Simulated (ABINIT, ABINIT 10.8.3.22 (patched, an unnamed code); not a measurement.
**H4C (I-43m): one start, several treatments of the self-energy**

Wanted: the gap of H4C (I-43m) under several approximations, with cost.

Calculated with ABINIT 10.8.3.22 (patched build); LDA and many-body steps on it, plane waves.

Report form: the programs' logs are mostly left out.

## (1) The starting structure

The structure is cubic, space group I-43m (No. 217). Conventional cell: a = 4.958 Å, b = 4.958 Å, c = 4.958 Å, α = 90.00°, β = 90.00°, γ = 90.00°. H has 1 C at 1.09 Å nearest. C has 4 H at 1.09 Å nearest. Farther neighbours are not listed.

As a file:

```cif
data_structure
_symmetry_space_group_name_H-M 'I-43m'
_symmetry_Int_Tables_number 217
_cell_length_a 4.9578
_cell_length_b 4.9578
_cell_length_c 4.9578
_cell_angle_alpha 90.000
_cell_angle_beta 90.000
_cell_angle_gamma 90.000
_cell_volume 121.87
loop_
_atom_site_label
_atom_site_type_symbol
_atom_site_symmetry_multiplicity
_atom_site_Wyckoff_symbol
_atom_site_fract_x
_atom_site_fract_y
_atom_site_fract_z
_atom_site_occupancy
H1 H 8 c 0.37316 0.37316 0.62684 1
C1 C 2 a 0.00000 0.00000 0.00000 1
```

The cell and positions are those that the Materials Project relaxed with its own functionals (PBE, PBE+U or r2SCAN), kept fixed.

## (2) Empty states on the mesh, 4×4×4 mesh, 113 bands

This step: ABINIT 10.8.3.22 (patched build); DFT, LDA, plane waves, norm-conserving pseudopotentials.

The sums over transitions need many empty states on a uniform mesh; this step solves for them.

The input, run.abi:

```
acell 3*1.0 Angstrom
rprim 
  -2.478924680900 2.478924680900 2.478924680900
  2.478924680900 -2.478924680900 2.478924680900
  2.478924680900 2.478924680900 -2.478924680900
ntypat 2
znucl 1 6
natom 5
typat 1 1 1 1 2
xred 
  0.000000000000 0.000000000000 0.746312870000
  0.746312870000 0.000000000000 0.000000000000
  0.000000000000 0.746312870000 0.000000000000
  0.253687130000 0.253687130000 0.253687130000
  0.000000000000 0.000000000000 0.000000000000
pp_dirpath "pseudos"
pseudos "H.upf, C.upf"
ecut 37
ngkpt 4 4 4
nshiftk 1
shiftk 0 0 0
kptopt 1
chksymbreak 0
iscf -2
irdden 1
istwfk *1
nband 113
nbdbuf 10
tolwfr 1e-09
nstep 60
prtvol 0
indata_prefix "in"
outdata_prefix "out"
tmpdata_prefix "tmp"
```

On the command line:

```bash
$ abinit run.abi > log
```

Run time: 89 s. Hardware: 1 MPI rank of Arm Neoverse V2, shared host; peak memory 0.13 GiB.

Numbers from this step:

```yaml
gap: 7.292 eV
k_of_the_valence_top: 0, 0, 0
k_of_the_conduction_bottom: 0, 0, 0
least_direct_gap: 7.292 eV
k_points_computed: 8
lowest_point_of_the_top_converged_band_above_the_valence_top: 79.5168 eV
```

On this mesh the gap is 7.292 eV.

The density comes from a self-consistent run that is not shown.

## (3) Screening, 4×4×4 mesh, 44 bands, screening to 114.3 eV

The RPA dielectric matrix is built and inverted for each q.

This step: RPA screening on LDA, plane waves, norm-conserving pseudopotentials.

Edit run.abi of step 2 so:

```diff
@@ -23,10 +23,11 @@
 chksymbreak 0
-iscf -2
-irdden 1
 istwfk *1
-nband 113
-nbdbuf 10
-tolwfr 1e-09
-nstep 60
-prtvol 0
+occopt 1
+irdwfk 1
+optdriver 3
+nband 44
+ecuteps 4.2
+inclvkb 2
+awtr 1
+symchi 1
 indata_prefix "in"
```

On the command line:

```bash
$ abinit run.abi > log
```

Wall time 10 s (1 MPI rank); peak memory 0.18 GiB.

This step gave:

* ε∞ with local fields, on this mesh, along the program's q direction: 1.608
* the same without local fields: 1.814
* plasma frequency: 13.45 eV
* plane waves in the screening matrix: 177

Local fields lower ε∞ by 11 %.

## (4) G0W0, Godby-Needs plasmon pole

The self-energy is evaluated for the states that the input lists, and the levels follow from it, in one-shot runs by the linearised quasiparticle equation.

This step: G0W0 on LDA, plane waves, norm-conserving pseudopotentials.

Edit run.abi of step 3 so:

```diff
@@ -26,8 +26,15 @@
 irdwfk 1
-optdriver 3
+optdriver 4
 nband 44
+gwcalctyp 0
+ecutsigx 37
+symsigma 1
+nkptgw 1
+kptgw 
+  0.0000000000 0.0000000000 0.0000000000
+bdgw 
+  2 8
 ecuteps 4.2
-inclvkb 2
-awtr 1
-symchi 1
+irdscr 1
+ppmodel 1
 indata_prefix "in"
```

On the command line:

```bash
$ abinit run.abi > log
```

Elapsed: 5 s, on 1 MPI rank; peak memory 0.19 GiB.

This step gave:

| Item | Value |
| --- | --- |
| G0W0 gap on the points computed | 11.67 eV |
| starting gap on the mesh | 7.292 eV |
| k of the valence top | 0, 0, 0 |
| k of the conduction bottom | 0, 0, 0 |
| Z at the valence top | 0.842 |
| Z at the conduction bottom | 0.898 |
| least direct G0W0 gap on the computed points | 11.67 eV |

The gap on the mesh goes from 7.29 eV to 11.67 eV, a correction of +4.37 eV.

## (5) G0W0, Hybertsen-Louie plasmon pole

Edit run.abi of step 4 so:

```diff
@@ -38,3 +38,3 @@
 irdscr 1
-ppmodel 1
+ppmodel 2
 indata_prefix "in"
```

On the command line:

```bash
$ abinit run.abi > log
```

The job ended after 5.8 s (1 MPI rank; peak memory 0.19 GiB).

This step gave:

```
G0W0 gap on the points computed              : 11.91 eV
starting gap on the mesh                     : 7.292 eV
k of the valence top                         : 0, 0, 0
k of the conduction bottom                   : 0, 0, 0
Z at the valence top                         : 0.874
Z at the conduction bottom                   : 0.915
least direct G0W0 gap on the computed points : 11.91 eV
```

Against G0W0 in ABINIT (4×4×4 mesh, 44 bands, screening to 114.3 eV, Godby-Needs plasmon pole), the gap moves by +0.239 eV.

## (6) G0W0, Engel-Farid plasmon pole

Edit run.abi of step 5 so:

```diff
@@ -38,3 +38,3 @@
 irdscr 1
-ppmodel 2
+ppmodel 4
 indata_prefix "in"
```

On the command line:

```bash
$ abinit run.abi > log
```

Elapsed: 3.1 s, on 1 MPI rank; peak memory 0.2 GiB.

Numbers from this step:

```
G0W0 gap on the points computed              : 11.79 eV
starting gap on the mesh                     : 7.292 eV
k of the valence top                         : 0, 0, 0
k of the conduction bottom                   : 0, 0, 0
least direct G0W0 gap on the computed points : 11.79 eV
```

Against G0W0 in ABINIT (4×4×4 mesh, 44 bands, screening to 114.3 eV, Godby-Needs plasmon pole), the gap moves by +0.122 eV.

## (7) One-shot COHSEX

This step: one-shot COHSEX on LDA, plane waves, norm-conserving pseudopotentials.

Edit run.abi of step 6 so:

```diff
@@ -28,3 +28,3 @@
 nband 44
-gwcalctyp 0
+gwcalctyp 7
 ecutsigx 37
@@ -38,3 +38,2 @@
 irdscr 1
-ppmodel 4
 indata_prefix "in"
```

On the command line:

```bash
$ abinit run.abi > log
```

The job ended after 1.8 s (1 MPI rank; peak memory 0.17 GiB).

This step gave:

| Quantity | Value |
| --- | --- |
| quasiparticle gap on the points computed | 13.69 eV |
| starting gap on the mesh | 7.292 eV |
| k of the valence top | 0, 0, 0 |
| k of the conduction bottom | 0, 0, 0 |
| least direct quasiparticle gap on the computed points | 13.69 eV |

Against G0W0 in ABINIT (4×4×4 mesh, 44 bands, screening to 114.3 eV, Godby-Needs plasmon pole), the gap moves by +2.023 eV.

## (8) One-shot Hartree-Fock

This step: one-shot Hartree-Fock on LDA, plane waves, norm-conserving pseudopotentials.

Edit run.abi of step 7 so:

```diff
@@ -27,4 +27,4 @@
 optdriver 4
-nband 44
-gwcalctyp 7
+nband 8
+gwcalctyp 5
 ecutsigx 37
@@ -36,4 +36,4 @@
   2 8
-ecuteps 4.2
-irdscr 1
+ixc_sigma 40
+fftgw 31
 indata_prefix "in"
```

On the command line:

```bash
$ abinit run.abi > log
```

It took 1.8 s on 1 MPI rank; peak memory 0.14 GiB.

Numbers from this step:

```yaml
quasiparticle_gap_on_the_points_computed: 16.29 eV
starting_gap_on_the_mesh: 7.292 eV
k_of_the_valence_top: 0, 0, 0
k_of_the_conduction_bottom: 0, 0, 0
least_direct_quasiparticle_gap_on_the_computed_points: 16.29 eV
```

Against G0W0 in ABINIT (4×4×4 mesh, 44 bands, screening to 114.3 eV, Godby-Needs plasmon pole), the gap moves by +4.622 eV.

## (9) Screening, 4×4×4 mesh, 44 bands, screening to 114.3 eV

This step: RPA screening on LDA, plane waves, norm-conserving pseudopotentials.

Edit run.abi of step 8 so:

```diff
@@ -26,14 +26,14 @@
 irdwfk 1
-optdriver 4
-nband 8
-gwcalctyp 5
-ecutsigx 37
-symsigma 1
-nkptgw 1
-kptgw 
-  0.0000000000 0.0000000000 0.0000000000
-bdgw 
-  2 8
-ixc_sigma 40
-fftgw 31
+optdriver 3
+nband 44
+ecuteps 4.2
+inclvkb 2
+awtr 1
+symchi 1
+gwcalctyp 2
+nfreqre 16
+freqremax 40 eV
+nfreqim 8
+spmeth 1
+nomegasf 120
 indata_prefix "in"
```

On the command line:

```bash
$ abinit run.abi > log
```

The job ended after 17 s (1 MPI rank; peak memory 0.25 GiB).

This step gave:

```yaml
eps_infinity_with_local_fields_on_this_mesh_along_the_program_s_q_direction: 1.608
the_same_without_local_fields: 1.815
plasma_frequency: 13.45 eV
plane_waves_in_the_screening_matrix: 177
```

## (10) G0W0, contour deformation

This step: G0W0 on LDA, plane waves, norm-conserving pseudopotentials.

Edit run.abi of step 9 so:

```diff
@@ -26,14 +26,14 @@
 irdwfk 1
-optdriver 3
+optdriver 4
 nband 44
+gwcalctyp 2
+ecutsigx 37
+symsigma 1
+nkptgw 1
+kptgw 
+  0.0000000000 0.0000000000 0.0000000000
+bdgw 
+  2 8
 ecuteps 4.2
-inclvkb 2
-awtr 1
-symchi 1
-gwcalctyp 2
-nfreqre 16
-freqremax 40 eV
-nfreqim 8
-spmeth 1
-nomegasf 120
+irdscr 1
 indata_prefix "in"
```

On the command line:

```bash
$ abinit run.abi > log
```

Elapsed: 4.6 s, on 1 MPI rank; peak memory 0.28 GiB.

This step gave:

* G0W0 gap on the points computed: 11.66 eV
* starting gap on the mesh: 7.292 eV
* k of the valence top: 0, 0, 0
* k of the conduction bottom: 0, 0, 0
* least direct G0W0 gap on the computed points: 11.66 eV

Against G0W0 in ABINIT (4×4×4 mesh, 44 bands, screening to 114.3 eV, Godby-Needs plasmon pole), the gap moves by −0.004 eV.

## (11) The runs together

Times are wall times on 1 MPI rank of Arm Neoverse V2, shared host, good to a factor of about two. A run's time includes the screening step that it read.

| run | mesh | bands | screening cutoff (eV) | DFT gap (eV) | gap on the mesh (eV) | direct (eV) | ε∞ used | time |
| --- | --- | --- | --- | --- | --- | --- | --- | --- |
| G0W0, Godby-Needs plasmon pole | 4×4×4 | 44 | 114.3 | 7.292 | 11.667 | 11.667 | 1.61 | 15 s |
| G0W0, Hybertsen-Louie plasmon pole | 4×4×4 | 44 | 114.3 | 7.292 | 11.906 | 11.906 | 1.61 | 16 s |
| G0W0, Engel-Farid plasmon pole | 4×4×4 | 44 | 114.3 | 7.292 | 11.789 | 11.789 | 1.61 | 13 s |
| one-shot COHSEX | 4×4×4 | 44 | 114.3 | 7.292 | 13.690 | 13.690 | 1.61 | 12 s |
| one-shot Hartree-Fock | 4×4×4 | - | - | 7.292 | 16.289 | 16.289 | - | 1.8 s |
| G0W0, contour deformation | 4×4×4 | 44 | 114.3 | 7.292 | 11.663 | 11.663 | 1.61 | 22 s |

## (12) Summary of results

```json
{"G0W0, Godby-Needs plasmon pole": "11.667 eV", "G0W0, Hybertsen-Louie plasmon pole": "11.906 eV", "G0W0, Engel-Farid plasmon pole": "11.789 eV", "one-shot COHSEX": "13.690 eV", "one-shot Hartree-Fock": "16.289 eV", "G0W0, contour deformation": "11.663 eV", "known limits": "not at the basis limit"}
```

G0W0, Hybertsen-Louie plasmon pole: +0.239 eV against G0W0, Godby-Needs plasmon pole. G0W0, Engel-Farid plasmon pole: +0.122 eV against G0W0, Godby-Needs plasmon pole. One-shot COHSEX: +2.023 eV against G0W0, Godby-Needs plasmon pole. One-shot Hartree-Fock: +4.622 eV against G0W0, Godby-Needs plasmon pole. G0W0, contour deformation: −0.004 eV against G0W0, Godby-Needs plasmon pole. Bare exchange alone opens the gap to 16.29 eV; against G0W0, correlation takes back 4.62 eV. Static COHSEX lies above G0W0: it lacks the factor Z and overstates the Coulomb hole of the filled states. Bands and cutoff are finite, so the gap is not at the basis limit. The miss can reach some tenths of an eV and take either sign; the mesh is an error of its own. In the G0W0 runs levels were corrected at 1 k point alone, so a gap called «on the mesh» is the least over those, and an edge elsewhere would be missed.

[Paths, hosts, dates, memory and timing lines, banners, echoed tables and standing remarks are left out of the program output.]

[Logs are printed without paths, hosts, clocks, repeated set-up lines and the standing remarks that a program may print on its own settings, such as how far it seeks lower states.]

[Runs of the session that timed out or met a known fault of the program may be left out.]

[Hosts, paths, dates, database ids (printed as entryN), source tags and the programs' standing remarks are cut or masked in the printed files.]

[G0W0 gaps are taken among the corrected bands and points alone; a level outside them can change the order at an edge.]

[Where the unnamed code stands beside ABINIT at settings called matched, ABINIT's density can come from a denser mesh and the files from another edition; pairs whose starting gaps differed by over 0.03 eV were left out, so agreement reads better than it is.]
